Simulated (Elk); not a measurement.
## Dielectric function and optical constants of CaS (Oldhamite)

Wanted: where CaS (Oldhamite) starts to absorb, how strongly, and its refractive index. The cell comes from an older database entry, whose edges can differ from later determinations, mostly by under a per cent.

Program: Elk 11.2.3 (patched build). Level of theory: DFT, PBE, all-electron APW+lo, Dirac cores, scalar-relativistic bands, independent-particle optical response without local fields. Results are calculated unless marked as measured.

The database entry behind the starting cell differs from later determinations by our own check (0.1 to 0.3 % short, probably kX units), so it need not match the best structure at ambient conditions.

## 1. The starting structure

It takes space group Fm-3m (No. 225, cubic). The conventional cell has a = 5.686 Å, b = 5.686 Å, c = 5.686 Å, α = 90.00°, β = 90.00°, γ = 90.00°. Nearest to Ca lie 6 S at 2.84 Å. Nearest to S lie 6 Ca at 2.84 Å. Farther neighbours and most contacts between anions are not listed.

## 2. Ground state

First the ground state: is it a metal or has it a gap?

This step: DFT, PBE, all-electron APW+lo, Dirac cores, scalar-relativistic bands, ground state (Elk 11.2.3 (patched build)).

The input, elk.in:

```
tasks
  0
  120

xctype
  20

nempty
  14

lorbcnd
  .true.

rgkmax
  7.0

swidth
  0.0018375

maxscl
  100

epsengy
  1e-05

sppath
  './'

avec
  0.000000000000 5.372491372311 5.372491372311
  5.372491372311 0.000000000000 5.372491372311
  5.372491372311 5.372491372311 0.000000000000

atoms
  2
  'Ca.in'
  1
  0.000000000000 0.000000000000 0.000000000000   0.000 0.000 0.000
  'S.in'
  1
  0.500000000000 0.500000000000 0.500000000000   0.000 0.000 0.000

ngridk
  11 11 11
```

Run with:

```sh
$ OMP_NUM_THREADS=4 elk
```

Numbers of over 12 decimals in the logs are rounded to 6 here.

Output:

```text
┌─────────────────────────┐
│ Elk code version 11.2.3 │
└─────────────────────────┘

All units are atomic (Hartree, Bohr, etc.)

┌─────────────────────────────────────────────────┐
│ Ground-state run starting from atomic densities │
└─────────────────────────────────────────────────┘

Lattice vectors :
   0.000000000       5.372491372       5.372491372
   5.372491372       0.000000000       5.372491372
   5.372491372       5.372491372       0.000000000

Reciprocal lattice vectors :
 -0.5847552720      0.5847552720      0.5847552720
  0.5847552720     -0.5847552720      0.5847552720
  0.5847552720      0.5847552720     -0.5847552720

Unit cell volume      :    310.1395667
Brillouin zone volume :   0.7998018958

Muffin-tin inner radius fraction :   0.1000000000E-01

Nuclei treated as point charges

Species : 1 (Ca)
 parameters loaded from : Ca.in
 name : calcium
 nuclear charge    :   -20.00000000
 electronic charge :    20.00000000
 atomic mass :    73057.72475
 muffin-tin radius :    2.400000000
 number of radial points in muffin-tin :    993
 inner part over the whole radius :   0.9970789793E-02
 number on inner part of muffin-tin    :    698
 approximate nuclear radius :   0.6614485811E-04
 number of mesh points to nuclear radius :    321
 atomic positions (lattice), magnetic fields (Cartesian) :
  1 :   0.00000000  0.00000000  0.00000000    0.00000000  0.00000000  0.00000000

Species : 2 (S)
 parameters loaded from : S.in
 name : sulphur
 nuclear charge    :   -16.00000000
 electronic charge :    16.00000000
 atomic mass :    58450.91931
 muffin-tin radius :    2.200000000
 number of radial points in muffin-tin :    793
 inner part over the whole radius :   0.9890556315E-02
 number on inner part of muffin-tin    :    554
 approximate nuclear radius :   0.6195814986E-04
 number of mesh points to nuclear radius :    251
 atomic positions (lattice), magnetic fields (Cartesian) :
  1 :   0.50000000  0.50000000  0.50000000    0.00000000  0.00000000  0.00000000

Total number of atoms per unit cell :    2
Total muffin-tin volume :    102.5080739
 ratio of muffin-tin to unit cell volume :   0.3305223999

Spin treatment :
 spin-unpolarised

Number of Bravais lattice symmetries :   48
Number of crystal symmetries         :   48
Crystal has inversion symmetry
Real symmetric eigensolver will be used

k-point grid :     11    11    11
k-point offset :    0.000000000       0.000000000       0.000000000
k-point set is reduced with full crystal symmetry group
Total number of k-points :       56

Muffin-tin radius times maximum |G+k| :    7.000000000
 using average radius
Maximum |G+k| for APW functions       :    3.043478261
Maximum (1/2)|G+k|²                   :    4.631379962
Maximum |G| for potential and density :    12.00000000
Constant for pseudocharge density :    7
 order of it for each species :   14  14
 order of it for pair densities of each species (exact exchange by exxq0 0: 14) :   11   8
Radial integration step length :    1

G-vector grid sizes :     30    30    30
Number of G-vectors :     9185

Maximum angular momentum used for
 APW functions            :    8
 outer part of muffin-tin :    6
 inner part of muffin-tin :    2

Total nuclear charge    :   -36.00000000
Total core charge       :    20.00000000
Total valence charge    :    16.00000000
Total excess charge     :    0.000000000
Total electronic charge :    36.00000000

Effective Wigner radius, rₛ :    1.271711764

Number of empty states         :     28
Total number of valence states :     37
Total number of core states    :     20

Conduction state local-orbitals added automatically
Third-order local-orbitals added for an l without core states : F
Total number of local-orbitals :    111

Exchange-correlation functional :     20     0     0
 Perdew-Burke-Ernzerhof, Phys. Rev. Lett. 77, 3865 (1996)
 gradient requirement :    1
 generalised gradient approximation (GGA)

Smearing type :    3
 Fermi-Dirac
Smearing width :   0.1837500000E-02
Effective electronic temperature (K) :    580.2366081

Mixing type :    3
 Broyden mixing, J. Phys. A: Math. Gen. 17, L317 (1984)

Kohn-Sham potential initialised from atomic data

┌──────────────────────────────┐
│ Self-consistent loop started │
└──────────────────────────────┘

┌─────────────────┐
│ Loop number : 1 │
└─────────────────┘

Energies :
 Fermi                       :     0.48966682241159E-01
 sum of occupied eigenvalues :     -623.01050861631
 electron kinetic            :      1087.3330158875
 core electron kinetic       :      1028.8471685321
 Coulomb                     :     -2105.4743348998
 Coulomb potential           :     -1625.7861657024
 nuclear-nuclear             :     -172.41063270390
 electron-nuclear            :     -2244.3660660761
 Hartree                     :      311.30236388013
 Madelung                    :     -1292.5812520486
 xc potential                :     -84.557358801447
 exchange                    :     -60.525972632892
 correlation                 :     -1.448013
 electron entropic           :    -0.38380442658545E-11
 total energy                :     -1080.1153050976

Density of states at Fermi energy :   0.5440702343E-07
 (states/Hartree/unit cell)

Estimated indirect band gap :   0.1113961063
 from k-point 1 to k-point 35
Estimated direct band gap   :   0.1383444771
 at k-point 35

Charges :
 core                        :    20.00000000
 valence                     :    16.00000000
 interstitial                :    3.120732089
 muffin-tins (core leakage)
  species : 1 (Ca)
   atom 1                    :    18.13667779     ( -0.1988987819E-06)
  species : 2 (S)
   atom 1                    :    14.74259012     (  0.6952027377E-04)
 total in muffin-tins        :    32.87926791
 total calculated charge     :    35.99999123
 total charge                :    36.00000000
 error                       :   0.8773791251E-05

┌─────────────────┐
│ Loop number : 2 │
└─────────────────┘

Energies :
 Fermi                       :     0.50213347616849E-01
 sum of occupied eigenvalues :     -622.96874538829
 electron kinetic            :      1086.6098479319
 core electron kinetic       :      1028.3676323857
 Coulomb                     :     -2105.4589792166
 Coulomb potential           :     -1625.7849948372
 nuclear-nuclear             :     -172.41063270390
 electron-nuclear            :     -2244.3361038610
 Hartree                     :      311.28775734826
 Madelung                    :     -1292.5664817980
 xc potential                :     -83.793598482925
 exchange                    :     -60.524461523444
 correlation                 :     -1.448046
 electron entropic           :    -0.38368457287838E-11
 total energy                :     -1080.8216391853

Density of states at Fermi energy :   0.5440698605E-07
 (states/Hartree/unit cell)

Estimated indirect band gap :   0.1109423100
 from k-point 1 to k-point 35
Estimated direct band gap   :   0.1379395983
 at k-point 35

Charges :
 core                        :    20.00000000
 valence                     :    16.00000000
 interstitial                :    3.122948324
 muffin-tins (core leakage)
  species : 1 (Ca)
   atom 1                    :    18.13770157     ( -0.1988978617E-06)
  species : 2 (S)
   atom 1                    :    14.73935010     (  0.6956576573E-04)
 total in muffin-tins        :    32.87705168
 total calculated charge     :    35.99999120
 total charge                :    36.00000000
 error                       :   0.8796478376E-05

RMS change in Kohn-Sham potential (target) :   0.4448082788     (  0.1000000000E-05)
Absolute change in total energy (target)   :   0.7063340877     (  0.1000000000E-04)

[... 12 loops left out ...]

┌──────────────────┐
│ Loop number : 15 │
└──────────────────┘

Energies :
 Fermi                       :     0.166167
 sum of occupied eigenvalues :     -619.00150610364
 electron kinetic            :      1086.7171656793
 core electron kinetic       :      1028.5252466116
 Coulomb                     :     -2104.5731832650
 Coulomb potential           :     -1625.6405194636
 nuclear-nuclear             :     -172.41063270390
 electron-nuclear            :     -2242.6706393872
 Hartree                     :      310.50808882608
 Madelung                    :     -1291.7529235332
 xc potential                :     -80.078152319331
 exchange                    :     -60.446382186469
 correlation                 :     -1.449728
 electron entropic           :    -0.37731719144642E-11
 total energy                :     -1079.7521276769

Density of states at Fermi energy :   0.5440945727E-07
 (states/Hartree/unit cell)

Estimated indirect band gap :   0.8917581798E-01
 from k-point 1 to k-point 35
Estimated direct band gap   :   0.1184320011
 at k-point 35

Charges :
 core                        :    20.00000000
 valence                     :    16.00000000
 interstitial                :    3.227778976
 muffin-tins (core leakage)
  species : 1 (Ca)
   atom 1                    :    18.18207978     ( -0.1987697669E-06)
  species : 2 (S)
   atom 1                    :    14.59014124     (  0.7074680615E-04)
 total in muffin-tins        :    32.77222102
 total calculated charge     :    35.99998841
 total charge                :    36.00000000
 error                       :   0.1158886229E-04

RMS change in Kohn-Sham potential (target) :   0.1164176308E-07 (  0.1000000000E-05)
Absolute change in total energy (target)   :   0.4567797305E-05 (  0.1000000000E-04)

Convergence targets achieved

┌──────────────────┐
│ Loop number : 16 │
└──────────────────┘

Energies :
 Fermi                       :     0.166167
 sum of occupied eigenvalues :     -619.00150624933
 electron kinetic            :      1086.7171655498
 core electron kinetic       :      1028.5252465525
 Coulomb                     :     -2104.5731832156
 Coulomb potential           :     -1625.6405194692
 nuclear-nuclear             :     -172.41063270390
 electron-nuclear            :     -2242.6706392795
 Hartree                     :      310.50808876778
 Madelung                    :     -1291.7529234810
 xc potential                :     -80.078152329885
 exchange                    :     -60.446382181546
 correlation                 :     -1.449728
 electron entropic           :    -0.37731717192102E-11
 total energy                :     -1079.7521277524

Density of states at Fermi energy :   0.5440945159E-07
 (states/Hartree/unit cell)

Estimated indirect band gap :   0.8917581309E-01
 from k-point 1 to k-point 35
Estimated direct band gap   :   0.1184319963
 at k-point 35

Charges :
 core                        :    20.00000000
 valence                     :    16.00000000
 interstitial                :    3.227778978
 muffin-tins (core leakage)
  species : 1 (Ca)
   atom 1                    :    18.18207978     ( -0.1987691043E-06)
  species : 2 (S)
   atom 1                    :    14.59014125     (  0.7074680609E-04)
 total in muffin-tins        :    32.77222102
 total calculated charge     :    35.99998841
 total charge                :    36.00000000
 error                       :   0.1158886700E-04

┌──────────────────────────────┐
│ Self-consistent loop stopped │
└──────────────────────────────┘

Wrote STATE.OUT
```

Elapsed: 11 s, on 4 threads of Arm Neoverse V1, shared host; peak memory 0.08 GiB; 28 s of CPU time.

Numbers from this step:

| Property | Result |
| --- | --- |
| total energy | -1080 Ha |
| Fermi energy | 4.522 eV |
| DOS at the Fermi level | 2.00e-9 states/eV/cell |
| gap on the k-mesh | 2.427 eV |
| direct gap on the mesh | 3.223 eV |

There is a gap, 2.43 eV on this mesh (points off the mesh can give less), so no carriers' term is needed.

## 3. Independent particles

The spectrum is a sum over vertical transitions between filled and empty bands at the fixed density, so many empty bands are needed.

This step: DFT, PBE, all-electron APW+lo, Dirac cores, scalar-relativistic bands, independent-particle optical response without local fields (Elk 11.2.3 (patched build)).

Edit elk.in of step 2 so:

```diff
@@ -1,4 +1,6 @@
 tasks
-  0
-  120
+  121
+
+optcomp
+  1 1
 
@@ -17,9 +19,7 @@
 swidth
-  0.0018375
+  0.0055124
 
-maxscl
-  100
-
-epsengy
-  1e-05
+wplot
+  400 100 0
+  0.0 0.80849
```

Run with:

```sh
$ OMP_NUM_THREADS=4 elk
```

Output:

```text
┌─────────────────────────────────┐
│ Elk code version 11.2.3 started │
└─────────────────────────────────┘

Info(readinput): the functional depends on the density's gradient
 muffin-tin radial points multiplied by    2.00000
 (not where nrmtscf is given)

┌────────────────────┐
│ Current task : 121 │
└────────────────────┘

Info(dielectric):
 dielectric tensor written to EPSILON_ij.OUT
 optical conductivity written to SIGMA_ij.OUT
 for components
  i = 1, j = 1

┌──────────────────┐
│ Elk code stopped │
└──────────────────┘
```

Wall time 1.7 s (4 threads); peak memory 0.03 GiB.

Numbers from this step:

| Quantity | Value |
| --- | --- |
| electronic dielectric constant ε∞, mean over x, y and z (by symmetry where fewer were run) | 5.169 |
| main peak of Im epsilon, first axis | 6.060 eV |
| centre of weight of the strongest loss peak in the window | 16.56 eV |

The Im ε, E ∥ x has structure finer than the step of the table below, so its rows give means over 0.5 eV, whole bins alone (the curve runs from 0 to 21.9 eV). Peaks (eV: height): 5.34: 6.67, 6.05: 8.09, 6.93: 7.05, 7.76: 6.64.

Values under the direct gap are tails of Lorentzian lines. Im ε, E ∥ x against photon energy; means over each step:

```csv
photon energy (eV),"Im ε, E ∥ x"
0.5,0.0197
1.0,0.0422
1.5,0.0721
2.0,0.119
2.5,0.216
3.0,0.662
3.5,2.34
4.0,3.97
4.5,5.05
5.0,5.70
5.5,6.09
6.0,7.01
6.5,6.17
7.0,6.89
7.5,5.92
8.0,5.79
8.5,4.10
9.0,3.49
9.5,2.59
10.0,1.79
10.5,1.24
11.0,1.23
11.5,1.18
12.0,1.55
12.5,1.49
13.0,0.961
13.5,0.789
14.0,0.694
14.5,0.769
15.0,0.888
15.5,0.587
16.0,0.455
16.5,0.438
17.0,0.397
17.5,0.421
18.0,0.248
18.5,0.171
19.0,0.204
19.5,0.152
20.0,0.135
20.5,0.134
21.0,0.112
21.5,0.0999
```

The Re ε, E ∥ x by photon energy:

photon energy (eV), Re ε, E ∥ x and a bar from the least value:
```
      0.0       5.17 #####################
      0.5       5.20 #####################
      1.0       5.30 ######################
      1.5       5.49 ######################
      2.0       5.79 #######################
      2.5       6.31 #########################
      3.0       7.33 ############################
      3.5       8.16 ##############################
      4.0       7.51 ############################
      4.5       6.85 ##########################
      5.0       5.80 #######################
      5.5       3.89 #################
      6.0       4.56 ###################
      6.5       1.89 ###########
      7.0       1.37 ##########
      7.5       0.56 ########
      8.0      -1.03 ###
      8.5      -1.56 #
      9.0      -1.98 
      9.5      -1.22 ##
     10.0      -1.66 #
     10.5      -0.75 ####
     11.0      -0.42 #####
     11.5      -0.08 ######
     12.0       0.14 ######
     12.5      -0.37 #####
     13.0      -0.42 #####
     13.5      -0.21 #####
     14.0      -0.02 ######
     14.5       0.31 #######
     15.0      -0.01 ######
     15.5      -0.04 ######
     16.0       0.21 ######
     16.5       0.19 ######
     17.0       0.31 #######
     17.5       0.30 #######
     18.0       0.32 #######
     18.5       0.46 #######
     19.0       0.56 ########
     19.5       0.58 ########
     20.0       0.68 ########
     20.5       0.75 ########
     21.0       0.81 ########
     21.5       0.91 #########
```

The loss function −Im 1/ε at q → 0, E ∥ x has structure finer than the step of the table below, so its rows give means over 0.5 eV, whole bins alone (the curve runs from 0 to 21.9 eV). Peaks (eV: height): 11.50: 0.873, 14.25: 1.60, 15.84: 2.29, 16.50: 1.98, 17.77: 2.01.

Values under the direct gap are tails of Lorentzian lines. The loss function −Im 1/ε at q → 0, E ∥ x by energy loss; means over each step:

```csv
energy loss (eV),"loss function −Im 1/ε at q → 0, E ∥ x"
0.5,7.2e-4
1.0,0.00150
1.5,0.00238
2.0,0.00352
2.5,0.00535
3.0,0.0117
3.5,0.0329
4.0,0.0550
4.5,0.0732
5.0,0.0870
5.5,0.111
6.0,0.106
6.5,0.144
7.0,0.139
7.5,0.168
8.0,0.167
8.5,0.216
9.0,0.229
9.5,0.299
10.0,0.323
10.5,0.591
11.0,0.741
11.5,0.836
12.0,0.646
12.5,0.619
13.0,0.899
13.5,1.21
14.0,1.44
14.5,1.20
15.0,1.12
15.5,1.72
16.0,1.93
16.5,1.84
17.0,1.56
17.5,1.62
18.0,1.53
18.5,0.749
19.0,0.579
19.5,0.427
20.0,0.281
20.5,0.230
21.0,0.167
21.5,0.121
```

Table of refractive index n and extinction k by photon energy:

```csv
photon energy (eV),n,k
0,2.27,0
1,2.30,0.00910
2,2.41,0.0244
3,2.71,0.104
4,2.83,0.722
5,2.64,1.08
6,2.61,1.50
7,2.06,1.70
8,1.55,1.85
9,1.02,1.74
10,0.594,1.42
11,0.654,0.920
12,0.938,0.862
13,0.547,0.848
14,0.589,0.609
15,0.693,0.696
16,0.592,0.374
17,0.634,0.302
18,0.599,0.194
19,0.763,0.135
20,0.827,0.0836
21,0.904,0.0608
```

The reflectivity at normal incidence, E ∥ x has structure finer than the step of the table below, so its rows give means over 1 eV, whole bins alone (the curve runs from 0 to 21.9 eV). Peaks (eV: height): 6.1: 32.9, 8.3: 41.1, 9.1: 43.2, 10.0: 47.9, 12.8: 31.1, 15.2: 21.5.

The reflectivity at normal incidence, E ∥ x by photon energy; means over each step:

photon energy (eV), reflectivity at normal incidence, E ∥ x (%) and a bar:
```
        1       15.6 ###########
        2       17.1 ############
        3       21.4 ###############
        4       25.3 ##################
        5       27.0 ###################
        6       29.1 #####################
        7       31.3 ######################
        8       36.9 ##########################
        9       39.3 ############################
       10       42.0 ##############################
       11       26.2 ###################
       12       18.7 #############
       13       27.6 ####################
       14       17.5 ############
       15       16.6 ############
       16       14.8 ##########
       17        8.7 ######
       18        7.7 #####
       19        2.7 ##
       20        1.1 #
       21        0.4
```

Optical constants at common wavelengths, from n + ik = √ε:

```csv
wavelength (nm),n,k,R (%),1/α
1550,2.29,0.007,15.4,17 µm
800,2.35,0.016,16.2,4.0 µm
633,2.40,0.023,17.0,2.1 µm
450,2.59,0.060,19.7,595 nm
405,2.74,0.126,21.8,255 nm
365,2.87,0.328,23.9,88 nm
193,2.00,1.534,29.5,10 nm
```

Below the direct gap, k and the depth come from the tails of the Lorentzian lines, not from transitions.

Rows near the edge hang on the gap, which this functional as a rule makes too small, and phonon-assisted absorption is left out.

## 4. Results

| Property | Result |
| --- | --- |
| electronic dielectric constant ε∞, mean over x, y and z (by symmetry where fewer were run) (independent particles) | 5.17 |
| main peak of Im epsilon, first axis | 6.06 eV |
| centre of weight of the strongest loss peak in the window, first axis | 16.6 eV |

What this shows: At this level (PBE, independent particles) CaS has ε∞ = 5.17 and n = 2.29 at 1550 nm, and Im ε peaks at 6.1 eV. On the mesh the gap is 2.43 eV and the least direct gap 3.22 eV, so on this mesh the band edges lie at different points. Distinct maxima of Im ε, read by a parabola through the highest points, lie at 5.35 eV (6.7), 6.06 eV (8.1), 6.95 eV (7.1) and 7.75 eV (6.6). Excitons and phonon-assisted transitions are missing, and so are local fields; PBE gaps are as a rule too small, which pulls the onset down and ε∞ up. The sum runs over mesh points, so small or evenly spaced maxima can still be ripples of the mesh.

[Machine, clock and banner lines and Python warnings are left out of the logs.]

[Logs are printed without paths, hosts, clocks, repeated set-up lines and the standing remarks that a program may print on its own settings, such as how far it seeks lower states.]

[Hosts, paths, dates, database ids (printed as entryN), source tags and the programs' standing remarks are cut or masked in the printed files.]
